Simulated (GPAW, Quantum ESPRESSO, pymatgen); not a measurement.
# MgB2: a ladder of relaxations against experiment, part 2 of 2

A determination of MgB2 (J. Appl. Chem. USSR, engl. trans. 44 970 1971; from the Crystallography Open Database) has the symmetry P6/mmm by its coordinates and, in the standard setting, a = 3.0850 Å, c = 3.5230 Å; the temperature isn't stated. No second independent entry passed a screen for date, conditions and known doubts. An edge of 3.085 Å at 300 K is reported in arxiv:1208.1684. The runs start from another database entry of the same phase, not among these (a = 3.0823 Å, c = 3.5146 Å). The calculations give a static lattice, without the thermal and zero-point expansion that the measured cell holds, so a cell somewhat smaller than measured can be the better one. The base settings aren't converged: a denser mesh moves the PBE edges by up to 0.17 %. How near does each level of theory come, and at what cost?

Plane-wave DFT relaxations.

So far, conv a (Å): step 2 (PBE, the base run (Quantum ESPRESSO, GBRV 1.5 ultrasoft)) 3.08; step 3 (PBEsol) 3.07; step 4 (LDA) 3.04; step 5 (vdW-DF-cx) 3.07.

## 6. PBE, fixed cell

Level of this step: DFT, PBE, plane waves, GBRV 1.5 ultrasoft potentials, scalar-relativistic, no spin, ions relaxed in the starting cell, no thermal or zero-point expansion (Quantum ESPRESSO).

Holding the starting cell shows how hard the functional pushes on it.

pw.in reads:

```
&control
  calculation = 'relax'
  pseudo_dir = './'
  outdir = './tmp'
  disk_io = 'none'
  tstress = .true.
  tprnfor = .true.
  forc_conv_thr = 3.89e-04
  etot_conv_thr = 1.0e-4
  nstep = 60
/
&system
  ibrav = 0
  nat = 3
  ntyp = 2
  ecutwfc = 40
  ecutrho = 240
  occupations = 'smearing'
  smearing = 'fd'
  degauss = 0.00367
/
&electrons
  conv_thr = 1.5e-08
  mixing_beta = 0.4
  electron_maxstep = 120
/
&ions
/
ATOMIC_SPECIES
  Mg 24.305 mg_pbe_v1.4.uspp.F.UPF
  B 10.810 b_pbe_v1.4.uspp.F.UPF
CELL_PARAMETERS angstrom
  3.08230000 0.00000000 0.00000000
  -1.54115000 2.66935010 0.00000000
  0.00000000 0.00000000 3.51461000
ATOMIC_POSITIONS crystal
  Mg 0.00000000 0.00000000 0.00000000
  B 0.33333333 0.66666667 0.50000000
  B 0.66666667 0.33333333 0.50000000
K_POINTS automatic
  12 12 9 0 0 0
```

The run is started by

```console
> OMP_NUM_THREADS=1 mpirun -n 4 pw.x -nk 4 -in pw.in > pw.x.log
```

The log of the run:

```text
[banner, memory and clock lines left out]
Program PWSCF v.7.5 starts

          URL

     Message from routine setup:
     using ibrav=0 with symmetry is DISCOURAGED, use correct ibrav instead

     G-vector sticks info

     bravais-lattice index     =            0
     lattice parameter (alat)  =       5.8247  a.u.
     unit-cell volume          =     195.1435 (a.u.)^3
     number of atoms/cell      =            3
[...]
End of BFGS Geometry Optimization

     Final energy             =    -138.1393464510 Ry
Begin final coordinates

ATOMIC_POSITIONS (crystal)
Mg               0.0000000000        0.0000000000        0.0000000000
B                0.3333333300        0.6666666700        0.5000000000
B                0.6666666700        0.3333333300        0.5000000000
End final coordinates

     Message from routine punch:
     Nothing written, as per user request (disk_io='none')

     [... timings left out ...]
[key lines of the parts left out:]
!    total energy              =    -138.13934645 Ry
the Fermi energy is     9.0237 ev
convergence has been achieved in   9 iterations
```

Elapsed: 4.9 s, on 4 MPI ranks of Arm Neoverse V1, shared host; peak memory 0.25 GiB; 19 s of CPU time.

Fixed cell: the pressure is -0.6 GPa, so this level wants a smaller cell.

## 7. rVV10

rVV10 joins a stiff exchange to a nonlocal correlation term; it runs on the PBE potentials.

pw.in, as its differences from that of step 6:

```diff
@@ -1,3 +1,3 @@
 &control
-  calculation = 'relax'
+  calculation = 'vc-relax'
   pseudo_dir = './'
@@ -20,2 +20,3 @@
   degauss = 0.00367
+  input_dft = 'rvv10'
 /
@@ -27,2 +28,5 @@
 &ions
+/
+&cell
+  press_conv_thr = 0.15
 /
```

The log of the run:

```text
[banner, memory and clock lines left out]
Program PWSCF v.7.5 starts

          URL

     IMPORTANT: XC functional enforced from input :
     Exchange-correlation= RVV10
                           (   1   4  13   4  26   0   0)
     Any further DFT definition will be discarded
     Please, verify this is what you really want

     Message from routine setup:
     using ibrav=0 with symmetry is DISCOURAGED, use correct ibrav instead

     G-vector sticks info
[...]
Total force =     0.000000     Total SCF correction =     0.000000

     Computing stress (Cartesian axis) and pressure

          total   stress  (Ry/bohr**3)                   (kbar)     P=       -0.04
[...]
0.00000000  -0.00000002   0.00000000            0.00       -0.00        0.00
   0.00000000   0.00000000  -0.00000074            0.00        0.00       -0.11

     Message from routine punch:
     Nothing written, as per user request (disk_io='none')

     [... timings left out ...]
[key lines of the parts left out:]
!    total energy              =    -138.32844333 Ry
the Fermi energy is     9.0815 ev
convergence has been achieved in  11 iterations
```

Run time: 19 s. Hardware: 4 MPI ranks; peak memory 0.33 GiB.

Conventional cell: a = 3.0820 Å (-0.10 %), c = 3.5150 Å (-0.23 %); volume 9.638 Å³ an atom.

rVV10: volume error -0.4 %, against -0.8 % for PBE; the edges move by 0.19 % at most.

## 8. rev-vdW-DF2

rev-vdW-DF2 pairs the second vdW-DF kernel with a softer exchange; it runs on the PBE potentials.

pw.in, as its differences from that of step 7:

```diff
@@ -20,3 +20,3 @@
   degauss = 0.00367
-  input_dft = 'rvv10'
+  input_dft = 'vdw-df2-b86r'
 /
```

The log of the run:

```text
[banner, memory and clock lines left out]
Program PWSCF v.7.5 starts

          URL

     IMPORTANT: XC functional enforced from input :
     Exchange-correlation= VDW-DF2-B86R
                           (   1   4  26   0   2   0   0)
     Any further DFT definition will be discarded
     Please, verify this is what you really want

     Message from routine setup:
     using ibrav=0 with symmetry is DISCOURAGED, use correct ibrav instead

[...]
0.00000000  -0.00000000  -0.00000046            0.00       -0.00       -0.07

     Message from routine punch:
     Nothing written, as per user request (disk_io='none')

     [... timings left out ...]
Note: The following floating-point exceptions are signalling: IEEE_UNDERFLOW_FLAG
Note: The following floating-point exceptions are signalling: IEEE_UNDERFLOW_FLAG
Note: The following floating-point exceptions are signalling: IEEE_UNDERFLOW_FLAG
Note: The following floating-point exceptions are signalling: IEEE_UNDERFLOW_FLAG
[key lines of the parts left out:]
!    total energy              =    -138.12177596 Ry
the Fermi energy is     9.1109 ev
convergence has been achieved in  12 iterations
```

The job ended after 38 s (4 MPI ranks; peak memory 0.33 GiB).

Conventional cell: a = 3.0721 Å (-0.42 %), c = 3.5004 Å (-0.64 %); volume 9.536 Å³ an atom.

rev-vdW-DF2: volume error -1.5 %, against -0.8 % for PBE; the edges move by 0.44 % at most.

## 9. PBE (QE, PseudoDojo)

Quantum ESPRESSO runs PBE again with another set of potentials, PseudoDojo 0.4.1 norm-conserving, and a cutoff of 1143 eV that wasn't tested.

pw.in, as its differences from that of step 8:

```diff
@@ -15,4 +15,4 @@
   ntyp = 2
-  ecutwfc = 40
-  ecutrho = 240
+  ecutwfc = 84
+  ecutrho = 336
   occupations = 'smearing'
@@ -20,3 +20,2 @@
   degauss = 0.00367
-  input_dft = 'vdw-df2-b86r'
 /
@@ -33,4 +32,4 @@
 ATOMIC_SPECIES
-  Mg 24.305 mg_pbe_v1.4.uspp.F.UPF
-  B 10.810 b_pbe_v1.4.uspp.F.UPF
+  Mg 24.305 Mg.upf
+  B 10.810 B.upf
 CELL_PARAMETERS angstrom
```

The log of the run:

```text
[banner, memory and clock lines left out]
Program PWSCF v.7.5 starts

          URL

     Message from routine setup:
     using ibrav=0 with symmetry is DISCOURAGED, use correct ibrav instead

     G-vector sticks info

     bravais-lattice index     =            0
     lattice parameter (alat)  =       5.8247  a.u.
     unit-cell volume          =     195.1435 (a.u.)^3
     number of atoms/cell      =            3
[...]
Total force =     0.000000     Total SCF correction =     0.000000

     Computing stress (Cartesian axis) and pressure

          total   stress  (Ry/bohr**3)                   (kbar)     P=        0.02
[...]
0.00000000   0.00000015  -0.00000000            0.00        0.02       -0.00
   0.00000000  -0.00000000   0.00000013            0.00       -0.00        0.02

     Message from routine punch:
     Nothing written, as per user request (disk_io='none')

     [... timings left out ...]
[key lines of the parts left out:]
!    total energy              =    -130.58406952 Ry
the Fermi energy is     9.2108 ev
convergence has been achieved in  10 iterations
```

Run time: 41 s. Hardware: 4 MPI ranks; peak memory 0.27 GiB.

Conventional cell: a = 3.0770 Å (-0.26 %), c = 3.5183 Å (-0.13 %); volume 9.616 Å³ an atom.

PBE (QE, PseudoDojo): volume error -0.7 %, against -0.8 % for PBE; the edges move by 0.07 % at most.

## 10. All runs together

```tsv
run	Δa (%)	Δc (%)	c/a	ΔV (%)	wall time
PBE	-0.28	-0.20	1.1430	-0.8	17 s
PBEsol	-0.58	-0.96	1.1376	-2.1	19 s
LDA	-1.41	-2.14	1.1335	-4.9	20 s
vdW-DF-cx	-0.43	-0.67	1.1393	-1.5	39 s
rVV10	-0.10	-0.23	1.1405	-0.4	19 s
rev-vdW-DF2	-0.42	-0.64	1.1394	-1.5	38 s
PBE (QE, PseudoDojo)	-0.26	-0.13	1.1435	-0.7	41 s
```

The measured c/a is 1.1420. Quantum ESPRESSO times are on 4 MPI ranks of Arm Neoverse V1, shared host.

## 11. Summary of results

* measured volume: 9.679 Å³ an atom
* range over the levels shown, base settings: -4.9 to -0.4 %
* a, rVV10: 3.0820 Å (measured 3.0850 Å)
* c, rVV10: 3.5150 Å (measured 3.5230 Å)

Among the levels shown here at base settings, second runs of a level in another program or with other potentials apart, nearest the measured volume is rVV10 (-0.4 %) and furthest LDA (-4.9 %). Thermal and zero-point motion add to the measured volume, from a few tenths of a percent in stiff or open networks to a few percent in soft salts, soft metals and crystals of the lightest elements, and a static lattice lacks it, so the fair target lies somewhat below the measured value, by an amount that wasn't calculated. The order among levels that lie close together is therefore not settled, and convergence was looked at for the base level at most. Even PBE lies below the measured volume. PBE (QE, PseudoDojo) lands +0.1 points from the PBE run with GBRV potentials; its own cutoff and mesh weren't tested. A further PBE run with a denser mesh moved an edge by 0.17 % and the volume by +0.1 %, so the base settings aren't converged to better than that, and agreement or rank within it isn't safe. Among the Quantum ESPRESSO levels shown, wall times run from 17 s (PBE) to 39 s (vdW-DF-cx); they depend on the number of relaxation steps and on a shared host as well as on the functional. The series held 11 more runs that this account leaves out, of which 2 used unsound settings on purpose. Further levels at base settings are among them, so «nearest», «furthest» and the ranges hold for the levels shown alone.

[Logs are printed without paths, hosts, clocks, repeated set-up lines and the standing remarks that a program may print on its own settings, such as how far it seeks lower states.]

[Hosts, paths, dates, database ids (printed as entryN), source tags and the programs' standing remarks are cut or masked in the printed files.]

[Quantum ESPRESSO's closing line is left out.]
